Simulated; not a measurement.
# From HSE06 to G0W0: ZnWO4 (P2/c), part 2 of 3

Aim: the quasiparticle gap of ZnWO4 (P2/c), starting from HSE06.

HSE06, then G0W0 on it, plane waves, PAW. Known limits of the many-body steps: finite bands, screening cutoff and k mesh; no spin-orbit coupling in G0W0; d shells not analysed.

So far. Step 2 (The starting point: HSE06): Over mesh and listed points the gap is 4.419 eV, from k = (0.000, 0.250, 0.250) to k = (0.000, 0.500, 0.000). The least direct gap found is 4.432 eV, at k = (0.000, 0.500, 0.000).

In doubt: masses and optical values from hybrid runs of this build are listed as unsure, which bears on the screening that GW takes from such a start.

## 3. The quasiparticle correction

G0W0 replaces the xc potential by a self-energy built once from the orbitals of the start. Levels are corrected in the window of bands that the input names, at points of the mesh.

This step: G0W0 on HSE06, plane waves, PAW.

Contents of input.yaml:

```yaml
crystal:
  lattice:
    - [4.6986, 0.0, 0.0]
    - [0.0, 5.7293, 0.0]
    - [-0.052988409, 0.0, 4.9364156144]
  atoms:
    - { symbol: Zn, position: [0.5, 0.684, 0.25] }
    - { symbol: Zn, position: [0.5, 0.316, 0.75] }
    - { symbol: W, position: [0.0, 0.18258, 0.25] }
    - { symbol: W, position: [0.0, 0.81742, 0.75] }
    - { symbol: O, position: [0.2169, 0.1051, 0.9363] }
    - { symbol: O, position: [0.7831, 0.1051, 0.5637] }
    - { symbol: O, position: [0.7831, 0.8949, 0.0637] }
    - { symbol: O, position: [0.2169, 0.8949, 0.4363] }
    - { symbol: O, position: [0.2565, 0.3777, 0.3996] }
    - { symbol: O, position: [0.7435, 0.3777, 0.1004] }
    - { symbol: O, position: [0.7435, 0.6223, 0.6004] }
    - { symbol: O, position: [0.2565, 0.6223, 0.8996] }
kpoints:
  mp_grid: { grid: [4, 4, 4] }
hamiltonian:
  xc: hse06
  pseudopotentials: { kind: paw, source: dft }
scf:
  occupations: { method: fixed }
gw:
  n_empty_bands: 790
  ecut_chi: 190.0
  qp_bands: [v4, c4]
  qp_kpoints: band_edges
  screening: { model: contour_deformation }
```

Run with:

```bash
dft run input.yaml --threads 4 --pin off --max-ram 138240MiB --backend cuda --events-out ev --progress --plain --runs-dir out --devices 1 --max-vram 26GiB
```

Numbers of over 12 decimals in the logs are rounded to 6 here.

What it wrote:

```text
GPUs: using 1 of 1 available (devices: 1).
[...]
GPU FFT provider: cuFFT
GPU libraries: cuBLAS 13.8.2, cuFFT 12.4.0, cuSOLVER 12.3.4
Crystal: 12 atoms, lattice volume = 132.887 Å³
Basis set: ecut = 930 eV, 8549 PW (Γ)
Bands: 87, of which v1, the nominal top of the filled ones, is band 72 counted from 1 (71 counted from 0)
Symmetry: 4 space group operations
[...]
k-points: 30 of 64
[...]
GPU buffer pool allocated for 207360 grid points (all kernels)
[...]
SCF iter   1: F=—  HF=-55283.513372 eV  |F-HF|=—  |Δ(HF+E_count)|=         —  Δρ=1.79e-1  dr2=4.14e1  ethr=1.00e-1  ⟨swp⟩=5.3  Hψ=7717  notcnv=0
[...]
SCF iter   9: F=-55271.543245 eV  HF=-55271.543635 eV  |F-HF|=3.91e-4  |Δ(HF+E_count)|=   5.23e-4  Δρ=4.09e-4  dr2=4.07e-4  ethr=2.43e-6  ⟨swp⟩=3.0  Hψ=5925  notcnv=0
SCF 1 stopped early in 9 iterations: F = -55271.543245 eV  dr2 = 4.07e-4
[...]
GPU FFT provider: cuFFT
GPU libraries: cuBLAS 13.8.2, cuFFT 12.4.0, cuSOLVER 12.3.4
[...]
GPU buffer pool allocated for 207360 grid points (all kernels)
[...]
Frozen-core exchange: fock
SCF iter   1: F=—  HF=-55270.720181 eV  |F-HF|=—  |Δ(HF+E_count)|=         —  Δρ=2.52e-2  dr2=8.66e-1  ethr=2.82e-6  ⟨swp⟩=7.7  Hψ=12411  notcnv=0
[...]
SCF iter   8: F=-55270.538334 eV  HF=-55270.538354 eV  |F-HF|=1.96e-5  |Δ(HF+E_count)|=   3.96e-5  Δρ=1.00e-4  dr2=4.98e-5  ethr=1.33e-7  ⟨swp⟩=2.2  Hψ=5769  notcnv=0
SCF 2 stopped early in 8 iterations: F = -55270.538334 eV  dr2 = 4.98e-5
[...]
hybrid outer 1: dexx = +7.300e-2 eV, tail = 7.66e-4 eV
GPU FFT provider: cuFFT
GPU libraries: cuBLAS 13.8.2, cuFFT 12.4.0, cuSOLVER 12.3.4
GPU buffer pool allocated for 207360 grid points (all kernels)
[...]
Frozen-core exchange: fock
SCF iter   1: F=—  HF=-55270.536162 eV  |F-HF|=—  |Δ(HF+E_count)|=         —  Δρ=2.88e-4  dr2=1.49e-4  ethr=2.66e-6  ⟨swp⟩=2.4  Hψ=5774  notcnv=0
[...]
SCF iter   5: F=-55270.536142 eV  HF=-55270.536142 eV  |F-HF|=9.84e-9  |Δ(HF+E_count)|=   4.57e-8  Δρ=5.13e-6  dr2=2.35e-8  ethr=1.20e-10  ⟨swp⟩=3.0  Hψ=6185  notcnv=0
SCF 3 converged in 5 iterations: F = -55270.536142 eV  dr2 = 2.35e-8
[...]
NSCF: frozen V_eff on 30 k-points
Exchange-term sweep: 0 of 30 (spin, k) points
Exchange-term sweep: 2 of 30 (spin, k) points
Exchange-term sweep: 3 of 30 (spin, k) points
Exchange-term sweep: 5 of 30 (spin, k) points
Exchange-term sweep: 6 of 30 (spin, k) points
Exchange-term sweep: 8 of 30 (spin, k) points
Exchange-term sweep: 9 of 30 (spin, k) points
Exchange-term sweep: 11 of 30 (spin, k) points
Exchange-term sweep: 12 of 30 (spin, k) points
Exchange-term sweep: 14 of 30 (spin, k) points
Exchange-term sweep: 15 of 30 (spin, k) points
Exchange-term sweep: 17 of 30 (spin, k) points
Exchange-term sweep: 18 of 30 (spin, k) points
Exchange-term sweep: 20 of 30 (spin, k) points
Exchange-term sweep: 21 of 30 (spin, k) points
Exchange-term sweep: 23 of 30 (spin, k) points
Exchange-term sweep: 24 of 30 (spin, k) points
Exchange-term sweep: 26 of 30 (spin, k) points
Exchange-term sweep: 27 of 30 (spin, k) points
Exchange-term sweep: 29 of 30 (spin, k) points
Exchange-term sweep: 30 of 30 (spin, k) points
G₀W₀ screening: q 1/30
[... further progress lines ...]
[...]
Free energy (F): -55270.536142 eV
Frozen-core exchange: fock
[...]
Internal energy: -55270.536142 eV  (E = F + TS)
E sigma→0 (E₀):  -55270.536142 eV
Fermi energy:    9.276586 eV
[...]
--- Band table (eV; the first three rows and the last of 30) ---
  k-point 0: bands = [... 68 lower, 8.5374, 8.9170, 9.0041, 9.0414, 14.1613, 14.6226, 14.6602, 14.6830, ... 3 higher]
  k-point 1: bands = [... 68 lower, 8.6604, 8.8431, 9.0333, 9.2569, 14.3223, 14.4005, 14.5275, 14.5968, ... 3 higher]
  k-point 2: bands = [... 68 lower, 8.7717, 8.7717, 9.1479, 9.1479, 14.2667, 14.2667, 14.6678, 14.6678, ... 3 higher]
  k-point 29: bands = [... 68 lower, 8.3523, 8.3523, 8.9254, 8.9254, 14.5144, 14.5144, 14.7706, 14.7706, ... 3 higher]
  guard bands above this table: 8 of the run's 87 bands. The solve was not asked for them (output.publish_guard_bands: true or output.eigenvalues: true publishes all)
--- G₀W₀: contour deformation, 6 samples at zero and on the imaginary axis and 1 off it, 64 q-points, 790 empty bands' worth ---
  eigenvalues of the whole cell's RPA ε∞ on this k-mesh (on a slab, of 1 + 4πα/V) = 3.8136, 3.8667, 4.2559; static W/v taken at q = 0 is 0.250752
  gw.qp_kpoints: band_edges: 30 of 30 stored k-points solved, in 1 pass; an edge of the gap read off the rows below is read off those points alone
    ik  band        ε_KS         Σx   Σc(E_QP)       V_xc       Z   E_QP_lin       E_QP  E_QP is
     0    69      8.5374   -27.3001     4.1961   -23.0173  0.7705     8.4506     8.4507  root
     0    70      8.9170   -28.8993     4.1202   -24.6935  0.7796     8.8314     8.8315  root
     0    71      9.0041   -26.3896     4.0715   -22.2682  0.7705     8.9542     8.9542  root
     0    72      9.0414   -26.8787     3.9915   -22.8376  0.7753     8.9917     8.9918  root
     0    73     14.1613   -15.2555    -4.1543   -19.9313  0.8117    14.6848    14.6827  root
     0    74     14.6226   -16.9105    -4.3530   -21.7929  0.8002    15.1545    15.1519  root
     0    75     14.6602   -15.7479    -4.5156   -20.7513  0.8052    15.1502    15.1480  root
     0    76     14.6830   -16.0995    -4.4585   -21.0887  0.8009    15.2163    15.2137  root
     1    69      8.6604   -26.0561     3.9033   -22.0683  0.7703     8.5757     8.5758  root
     1    70      8.8431   -26.9510     4.0235   -22.8703  0.7727     8.7858     8.7858  root
     1    71      9.0333   -27.7289     4.0771   -23.5830  0.7745     8.9645     8.9645  root
     1    72      9.2569   -29.1016     4.0938   -24.9390  0.7814     9.1881     9.1881  root
     1    73     14.3223   -15.1522    -4.4128   -20.0435  0.8106    14.8027    14.8008  root
     1    74     14.4005   -15.2635    -4.2849   -20.0532  0.8093    14.9073    14.9052  root
     1    75     14.5275   -15.6902    -4.4448   -20.6346  0.8080    15.0293    15.0272  root
     1    76     14.5968   -16.5156    -4.3241   -21.3688  0.8017    15.1284    15.1259  root
     2    69      8.7717   -26.6934     3.9712   -22.6713  0.7743     8.7208     8.7208  root
     2    70      8.7717   -26.6934     3.9712   -22.6713  0.7743     8.7208     8.7208  root
     2    71      9.1479   -29.6496     4.1460   -25.4178  0.7806     9.0620     9.0621  root
     2    72      9.1479   -29.6496     4.1460   -25.4178  0.7806     9.0620     9.0621  root
     2    73     14.2667   -14.9961    -4.3168   -19.7831  0.8147    14.7387    14.7370  root
     2    74     14.2667   -14.9961    -4.3168   -19.7831  0.8147    14.7387    14.7370  root
     2    75     14.6678   -15.9997    -4.4073   -20.9222  0.8017    15.1853    15.1829  root
     2    76     14.6678   -15.9997    -4.4073   -20.9222  0.8017    15.1853    15.1829  root
     3    69      8.5942   -28.0368     4.1554   -23.7802  0.7734     8.4929     8.4931  root
     3    70      8.7922   -27.4314     4.0140   -23.3265  0.7758     8.7012     8.7013  root
     3    71      8.8714   -26.6607     4.0482   -22.5565  0.7717     8.8154     8.8154  root
     3    72      9.1813   -28.0929     4.0851   -23.9543  0.7781     9.1278     9.1278  root
     3    73     13.9563   -15.3610    -4.3907   -20.2059  0.8129    14.4123    14.4106  root
     3    74     14.3741   -15.6014    -4.3691   -20.4863  0.8092    14.8921    14.8899  root
     3    75     14.8079   -16.2810    -4.4844   -21.2983  0.7995    15.3434    15.3408  root
     3    76     15.0417   -16.0127    -4.5165   -21.0485  0.8020    15.5636    15.5611  root
     4    69      8.5367   -27.9265     4.0869   -23.7337  0.7742     8.4307     8.4308  root
     4    70      8.7802   -26.9050     4.0299   -22.8081  0.7729     8.7131     8.7132  root
     4    71      8.9360   -27.3020     4.0473   -23.1828  0.7731     8.8640     8.8641  root
     4    72      9.2766   -29.2036     4.1089   -25.0287  0.7812     9.2106     9.2106  root
     4    73     14.0394   -15.3448    -4.4653   -20.2649  0.8119    14.4959    14.4942  root
     4    74     14.5245   -15.4449    -4.3672   -20.3122  0.8095    15.0267    15.0246  root
     4    75     14.5483   -15.7143    -4.3488   -20.5871  0.8057    15.0746    15.0723  root
     4    76     14.9865   -16.1973    -4.5233   -21.2438  0.8003    15.5123    15.5097  root
[...]
28    73     14.1507   -15.4465    -4.6405   -20.5294  0.8095    14.5948    14.5931  root
    28    74     14.6743   -15.3585    -4.4844   -20.3267  0.8082    15.1600    15.1580  root
    28    75     14.8484   -16.3685    -4.4203   -21.3055  0.8005    15.3676    15.3651  root
    28    76     14.8952   -15.8793    -4.4736   -20.8702  0.8044    15.4149    15.4125  root
    29    69      8.3523   -27.7650     4.1810   -23.4693  0.7759     8.2375     8.2377  root
    29    70      8.3523   -27.7650     4.1810   -23.4693  0.7759     8.2375     8.2377  root
    29    71      8.9254   -27.2507     4.1388   -23.0509  0.7717     8.8644     8.8645  root
    29    72      8.9254   -27.2507     4.1388   -23.0509  0.7717     8.8644     8.8645  root
    29    73     14.5144   -15.4436    -4.5997   -20.5025  0.8066    14.9755    14.9736  root
    29    74     14.5144   -15.4436    -4.5997   -20.5025  0.8066    14.9755    14.9736  root
    29    75     14.7706   -15.9394    -4.3935   -20.8272  0.8047    15.2671    15.2649  root
    29    76     14.7706   -15.9394    -4.3935   -20.8272  0.8047    15.2671    15.2649  root
```

The job ended after 12 min (1 × NVIDIA H100 80GB HBM3 (shared by 3 runs) with 4 threads of AMD EPYC 7R13 (Zen 3), shared host; peak memory 9.3 GiB).

Numbers from this step:

```
bands summed                                    : 862
RPA ε∞ on this mesh (eigenvalues)               : 3.814, 3.867, 4.256
plane waves in the screening matrix             : 801
q-points in the mesh                            : 64
G0W0 gap over the corrected points              : 4.907 eV
k of the valence top                            : 0.25, 0, -0.25
k of the conduction bottom                      : 0, -0.5, 0
starting gap on the mesh                        : 4.435 eV
Z at the valence top                            : 0.7751
Z at the conduction bottom                      : 0.8159
least direct G0W0 gap over the corrected points : 4.928 eV
```

Over all 30 irreducible mesh points the G0W0 gap is 4.907 eV, from k = (0.250, 0.000, -0.250) to k = (0.000, -0.500, 0.000). The HSE06 gap of this run on the mesh is 4.435 eV. The two states that bound the G0W0 gap lie that far apart at the start, so the correction of the gap is 4.907 − 4.435 = +0.472 eV. The start of this run differs from the step before in files (soft_1 PAW and hard PAW) and plane-wave cutoff (420 eV and 930 eV).

Labels follow the order of the start: v1 is the top filled band, c1 the lowest empty one; levels that stay degenerate share a row, the window can cut a multiplet, doubted levels are not marked in this list, bands outside the window were not corrected, and the list may be a part of the corrected levels. Levels before and after the correction, in eV, zero at the valence-band top of each column:

```tsv
	conduction bottom	valence top
HSE06	4.44	0.00
G0W0	4.91	0.00
```

```tsv
	level	occupation	energy (eV)
HSE06	(0 -0.5 0) v3	2	-0.557
HSE06	(0 -0.5 0) v2	2	-0.481
HSE06	(0 -0.5 0) v1	2	-0.013
HSE06	(0 -0.5 0) c1	0	4.435
HSE06	(0 -0.5 0) c2	0	5.353
HSE06	(0 -0.5 0) c3	0	5.556
HSE06	(0.25 0 -0.25) v3	2	-0.437
HSE06	(0.25 0 -0.25) v2	2	-0.353
HSE06	(0.25 0 -0.25) v1	2	-0.001
HSE06	(0.25 0 -0.25) c1	0	4.935
HSE06	(0.25 0 -0.25) c2	0	5.049
HSE06	(0.25 0 -0.25) c3	0	5.378
G0W0	(0 -0.5 0) v3	2	-0.622
G0W0	(0 -0.5 0) v2	2	-0.513
G0W0	(0 -0.5 0) v1	2	-0.021
G0W0	(0 -0.5 0) c1	0	4.907
G0W0	(0 -0.5 0) c2	0	5.930
G0W0	(0 -0.5 0) c3	0	6.079
G0W0	(0.25 0 -0.25) v3	2	-0.451
G0W0	(0.25 0 -0.25) v2	2	-0.398
G0W0	(0.25 0 -0.25) v1	2	0.000
G0W0	(0.25 0 -0.25) c1	0	5.440
G0W0	(0.25 0 -0.25) c2	0	5.545
G0W0	(0.25 0 -0.25) c3	0	5.971
```

The parts of the quasiparticle energy for the two states that bound the G0W0 gap, in eV on the run's own scale (QP = start + Σx + Σc − Vxc, with Σc at the quasiparticle energy):

```tsv
edge	k	band	start	Σx	Σc	Vxc	Z	QP
valence top	(0.250, 0.000, -0.250)	72	9.275	−27.581	4.047	−23.492	0.775	9.233
conduction bottom	(0.000, -0.500, 0.000)	73	13.712	−15.125	−4.500	−20.053	0.816	14.140
```

For a hybrid start, Vxc holds its share of exact exchange.

(Continued in part 3 of 3.)

[Paths, hosts, dates, memory and timing lines, banners, echoed tables and standing remarks are left out of the program output.]

[Logs are printed without paths, hosts, clocks, repeated set-up lines and the standing remarks that a program may print on its own settings, such as how far it seeks lower states.]

[Runs of the session that timed out or met a known fault of the program may be left out.]

[Cells called generated may have been cut or substituted from an entry of the Crystallography Open Database or the Materials Project.]

[Hosts, paths, dates, database ids (printed as entryN), source tags and the programs' standing remarks are cut or masked in the printed files.]

[Where an RPA ε∞ is given, it is that of the G0W0 mesh and is not shown converged in it. Names of k-points follow the symmetry that the program found, which can be lower than the space group named. Band edges on a path are those of the sampled points; other points can move an edge, and change direct to indirect where valleys lie close.]

[Hybrid gaps are those of their k-mesh and are not shown converged in it.]
